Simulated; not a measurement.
# SrO (Fm-3m): H_O, q = 0, part 2 of 2

One charge state (0) of a hydrogen on a lattice site in SrO (Fm-3m), run in a cell of 54 host atoms with 1 O taken out and 1 H put in.

Plane-wave PAW DFT, r2SCAN; relaxation and single points of a defect supercell.

So far: The starting structure; Relaxation, r2SCAN.

**3. Levels and charges at this geometry**

Level of this step: plane-wave PAW DFT, r2SCAN; single point of a neutral defect supercell on the structure relaxed with r2SCAN; PAW set soft_1.

Defect states can disperse in a cell of this size, so the energy is taken again at a 2×2×2 shifted mesh, on the relaxed structure. This run also reports how far each state near the gap is spread, and the spin density at the nuclei.

The sampling is now a 2×2×2 shifted mesh.

The input, q0_M1.point/input.yaml:

```yaml
crystal:
  checkpoint: "../q0_M1.relax.run"
  host: checkpoint
basis:
  ecutwfc: 500
  xc_grid: 2
hamiltonian:
  xc: r2scan
  pseudopotentials: { kind: paw, paw: { folder: soft_1 } }
kpoints:
  mp_grid: { grid: [2, 2, 2], shift: [0.5, 0.5, 0.5] }
magnetization:
  spin_polarized: true
  initial_magnetization: 1
  spin_locking: { lock_magnetization: hard }
scf:
  occupations: { method: fermi_dirac, width: 0.01 }
  max_iter: 60
output:
  forces: true
  eigenvalues: true
  charged_corrections:
    epsilon: 3.86
    static_epsilon: 21.43
    defect_position: [0.666667, 0.666667, 0.333333]
  eigenstates: { localisation: true }
  populations: true
  efg: {}
checkpoint:
  read: "../q0_M1.relax.run"
  write: "../q0_M1.point.run"
  compress: false
  write_wavefunctions: false
  write_every: 100000
```

Started as:

```bash
> dft run input.yaml --threads 4 --pin off --max-ram 15073MiB --backend cpu --events-out ev --progress --plain --runs-dir out
```

Numbers of over 12 decimals in the logs are rounded to 6 here.

What it wrote:

```text
[...]
crystal.checkpoint: the structure is that of <dir>, a `relax` run, at its step 12: its result, under r2scan at a charge of 0 e; 54 atoms read, 0 with a starting moment; crystal.structure_sha256 for this input is
Sr: output.efg is read without spin–orbit coupling, which moves field gradients at and beside such atoms by some per cent and up to a factor of two; PAW files take it under magnetization.noncollinear and magnetization.spin_orbit
[...]
Crystal: 54 atoms, lattice volume = 927.516 Å³
Basis set: ecut = 500 eV, 23505 PW (Γ), exchange–correlation on 160×160×160 points (8 copies of the dense FFT grid, shifted against one another)
Bands: 268, of which v1, the nominal top of the filled ones, is band 214 counted from 1 (213 counted from 0)
Symmetry: 1 space group operations
[...]
k-points: 4 of 8 (time reversal used)
[...]
Stability of the state it starts from, as read at its close in the collinear treatment: not read, because the mixer in use, unlike msr1, does not test its closes by its own steps (another_mixer); its run was given moments
Starting moments: Σ|m| = 1 μB on 54 of 54 sites; this step starts from the density that it was given
[...]
SCF iter  10: F=-110874.794902 eV  HF=-110874.794902 eV  |F-HF|=3.99e-9  |Δ(HF+E_count)|=   5.35e-8  Δρ=8.94e-7 (↑8.94e-7 ↓8.94e-7)  dr2=1.46e-8  dr2_τ=4.01e-10  dr2_m=1.68e-11  M=1.000 μB ∫|m|=1.147 μB  ethr=1.08e-11  ⟨swp⟩=4.0  Hψ=6262  notcnv=0
SCF 1 converged in 10 iterations: F = -110874.794902 eV  dr2 = 1.46e-8
[...]
this state was not tested for a lower state beside it, because the mixer in use, unlike msr1, does not test its closes by its own steps (another_mixer; see scf.mixing.algorithm and scf.lower_state_search)
SCF converged after 10 iterations
Magnetization: 1.0000 μB (214.0000 up, 213.0000 down)
Absolute magnetization: 1.1414 μB (∫|ρ↑−ρ↓|, with the PAW one-centre terms)
[...]
Per-site moments (μB) at R_I (Å): [(0.00972459, 1.060109), (-0.00171715, 1.022278), (0.00980314, 1.063942), [... 51 left out ...]
Free energy (F): -110874.794902 eV
[...]
Internal energy: -110874.791630 eV  (E = F + TS)
E sigma→0 (E₀):  -110874.793266 eV
Entropy (-TS):   -0.003272 eV (-0.061 meV/atom)
Fermi energy:    11.581621 (↑ 11.683478, ↓ 9.438450) eV
[...]
--- Forces (eV/Å), atoms counted from 1 ---
  atom   1  Sr     0.00510741     0.00389119     0.02668886
  atom   2  O      0.02777475     0.02741910    -0.02645859
  [... 7 atoms left out ...]
  atom  10  O     -0.01059352     0.01268045    -0.01984644
  [... 16 atoms left out ...]
  atom  27  Sr    -0.01822838    -0.01712568     0.05800010
  [... 3 atoms left out ...]
  atom  31  Sr     0.05474002    -0.03290784     0.00943572
  [... 1 atom left out ...]
  atom  33  Sr    -0.00704599    -0.01652398    -0.01216291
  [... 9 atoms left out ...]
  atom  43  Sr    -0.03366939     0.05695224     0.00878743
  [... 1 atom left out ...]
  atom  45  Sr    -0.01808990    -0.00215165    -0.01333710
  [... 2 atoms left out ...]
  atom  48  O      0.03245284    -0.00094346    -0.02734392
  atom  49  Sr    -0.02070918    -0.02232643     0.01559360
  [... 2 atoms left out ...]
  atom  52  H     -0.00235806    -0.00246600     0.00377002
  [... 1 atom left out ...]
  atom  54  O      0.01531145     0.01659706    -0.01653895
  max |Σ_I F_I| component: 2.80e-3 eV/Å
--- PAW observables at the nuclei: V_zz in 10²¹ V/m², potentials from the cell's mean, atoms counted from 1 ---
  [... 18 lines on atoms farther from the defect left out ...]
  atom  10  O  V_zz =    +0.452476   η = 0.3057   by run symmetry: allowed
            electrostatic potential = -625.856486 V   contact ρ = 2155.802537 e/Å³   contact ρ_s (e/Å³): all electrons -0.008631, valence -0.013436
  [... 32 lines on atoms farther from the defect left out ...]
  atom  27  Sr V_zz =    +5.799471   η = 0.0170   by run symmetry: allowed
[...]
atom  31  Sr V_zz =    +5.712866   η = 0.0188   by run symmetry: allowed
[...]
atom  33  Sr V_zz =    +5.848831   η = 0.0152   by run symmetry: allowed
[...]
atom  43  Sr V_zz =    +5.701173   η = 0.0182   by run symmetry: allowed
[...]
atom  45  Sr V_zz =    +5.848351   η = 0.0170   by run symmetry: allowed
[...]
atom  48  O  V_zz =    +0.392728   η = 0.1370   by run symmetry: allowed
[...]
atom  49  Sr V_zz =    +5.534147   η = 0.0080   by run symmetry: allowed
[...]
atom  52  H  V_zz =    -0.004728   η = 0.2283   by run symmetry: allowed
[...]
atom  54  O  V_zz =    +0.368973   η = 0.1971   by run symmetry: allowed
[...]
--- Band table (eV; the first three rows and the last of 8) ---
[...]
[... further k-points left out ...]
--- Löwdin populations: 54 sites ---
  site symbol       q [e]    m [muB]
     0     Sr      8.3310     0.0010
     1      O      7.3725    -0.0026
  [... 7 atoms left out ...]
     9      O      7.3732    -0.0019
  [... 16 atoms left out ...]
    26     Sr      8.3404     0.0018
  [... 3 atoms left out ...]
    30     Sr      8.3414     0.0018
  [... 1 atom left out ...]
    32     Sr      8.3404     0.0017
  [... 9 atoms left out ...]
    42     Sr      8.3415     0.0018
  [... 1 atom left out ...]
    44     Sr      8.3405     0.0017
  [... 2 atoms left out ...]
    47      O      7.3733    -0.0019
    48     Sr      8.3422     0.0019
  [... 2 atoms left out ...]
    51      H      1.6617    -0.0008
  [... 1 atom left out ...]
    53      O      7.3731    -0.0022
  spilling = 0.020207 (of n_electrons = 427.000000)
```

Run time: 5.1 min. Hardware: 4 threads of Arm Neoverse V2, shared host; peak memory 6.4 GiB.

In the SCF lines HF is the Harris–Foulkes energy and dr2 the Hartree energy of the density residual, in eV; the loop may stop once dr2 is under the threshold and the program's other checks hold. Hψ counts applications of the Hamiltonian.

Under r2SCAN at a 2×2×2 shifted mesh the largest force component on this structure is 0.09 eV/Å.

States next to the filling edge at the first k-point, on the run's own zero (eigenstates.tsv). The participation number counts the atoms that a state is spread over, of 54; bands count from 0.

```tsv
spin	band	energy (eV)	occupation	participation	largest share on	share
down	207	7.297	1.00	20.6	O28	0.09
down	208	7.304	1.00	21.4	O28	0.09
down	209	7.309	1.00	20.1	O6	0.09
down	210	7.319	1.00	17.6	O18	0.09
down	211	7.389	1.00	20.3	O28	0.08
down	212	7.390	1.00	19.4	O28	0.09
down	213	11.723	0.00	48.3	Sr49	0.03
down	214	11.744	0.00	48.8	Sr5	0.03
down	215	11.744	0.00	49.3	Sr13	0.03
down	216	12.206	0.00	47.7	Sr35	0.03
down	217	12.214	0.00	45.1	H52	0.05
up	208	7.305	1.00	21.4	O28	0.09
up	209	7.309	1.00	20.1	O6	0.09
up	210	7.320	1.00	17.7	O18	0.09
up	211	7.390	1.00	20.3	O28	0.08
up	212	7.391	1.00	19.5	O28	0.09
up	213	11.672	0.75	48.1	Sr49	0.03
up	214	11.703	0.13	48.8	Sr5	0.03
up	215	11.703	0.12	49.3	Sr13	0.03
up	216	12.159	0.00	47.0	H52	0.03
up	217	12.172	0.00	45.9	H52	0.04
up	218	12.175	0.00	48.7	Sr37	0.03
```

Löwdin populations of the atoms near the centre, and their excess over far atoms of the same element, which can also hold differences between inequivalent host sites (the log counts sites from 0):

```tsv
atom	distance from the centre (Å)	electrons	excess
H52	0.01	1.662	-
Sr43	2.68	8.341	0.011
Sr45	2.68	8.340	0.010
Sr31	2.68	8.341	0.011
Sr49	2.68	8.342	0.011
Sr33	2.68	8.340	0.010
Sr27	2.69	8.340	0.010
O48	3.61	7.373	0.000
```

The atoms' spheres hold 0.23 of the 1 μB, none over 0.02 μB.

Isotropic hyperfine couplings from the contact spin densities (Fermi contact term with core polarisation, no dipolar part), the largest:

```tsv
atom	isotope	distance from the centre (Å)	contact spin density (e/Å³)	A (MHz)
H52	1H	0.01	-0.00420	-2.8
Sr5	87Sr	7.73	-0.0784	2.3
Sr37	87Sr	5.77	-0.0765	2.2
Sr13	87Sr	5.76	-0.0764	2.2
Sr1	87Sr	5.76	-0.0732	2.1
Sr41	87Sr	5.76	-0.0723	2.1
Sr17	87Sr	5.77	-0.0722	2.1
Sr47	87Sr	5.76	-0.0723	2.1
Sr11	87Sr	5.76	-0.0721	2.1
Sr23	87Sr	5.76	-0.0721	2.1
```

From the caveats of place-levels on the r2SCAN run of this state at a 2×2×2 shifted mesh, each cut to its opening words:

- charge 0 (1 μB): a band-filling correction moves a carrier to the host's band edge, which changes its energy by -0.127 eV
- charge 0 (1 μB): its alignment with the host at atomic sites is doubtful: the cell is too small to show whether the defect's potential has decayed: take a larger one
- charge 0 (1 μB): its moments are held at its close (magnetization.spin_locking), by a field of 0.096 eV a Bohr magneton, and its energy and levels are of the state that this [...]
- charge 0 (1 μB): flagged: stability check not made

**4. Results**

* charge: 0
* total moment: 1.00 μB, locked in the input
* energy gained in the first finished relaxation of this state as set up: 0.77 eV, from the randomly displaced start
* largest displacement from the ideal sites: 0.11 Å
* neighbours of H52: Sr 2.68, Sr 2.68, Sr 2.68, Sr 2.68, Sr 2.68, Sr 2.69 Å
* move of H52 off its site: 0.00 Å
* states at the filling edge: filled in part

In words: At charge 0 the cell relaxes by 0.77 eV from its start (a figure that depends in part on that start) in its first finished relaxation; after the last one (r2SCAN) atoms stand up to 0.11 Å from the ideal sites. place-levels (r2SCAN) holds charge 0 at 1 μB, and puts (+1/0) at 3.83 eV (with band filling) and (0/−1) at 3.86 eV (with band filling) above the valence top, with a gap of 3.80 eV. The energy fell by 0.772 eV from the randomly displaced start; against the sites as typed, Sr27 ends farthest off, by 0.11 Å, once the mean shift is taken out. Under r2SCAN at a 2×2×2 shifted mesh, some levels at the filling edge are filled in part, under a smearing of 0.01 eV. Under r2SCAN at a 2×2×2 shifted mesh, the place-levels run that reads this state adds a band-filling term of -0.13 eV, which it does where it finds carriers beyond a band edge of the host. Under r2SCAN the spin or a carrier reads as spread out; as far as it is, those hyperfine couplings shrink as the cell grows and aren't those of a centre alone. What this leaves open: r2SCAN makes the gap too small and tends to spread out bound carriers.

[Logs are printed without paths, hosts, clocks, repeated set-up lines and the standing remarks that a program may print on its own settings, such as how far it seeks lower states.]

[Hosts, paths, dates, database ids (printed as entryN), source tags and the programs' standing remarks are cut or masked in the printed files.]

[A defect's name tells the site on which it was built; relaxed atoms can leave that site.]

[For some hosts the program warned that the k-mesh of the response run may be too coarse for force constants and the static dielectric constant; such warnings are not shown here.]
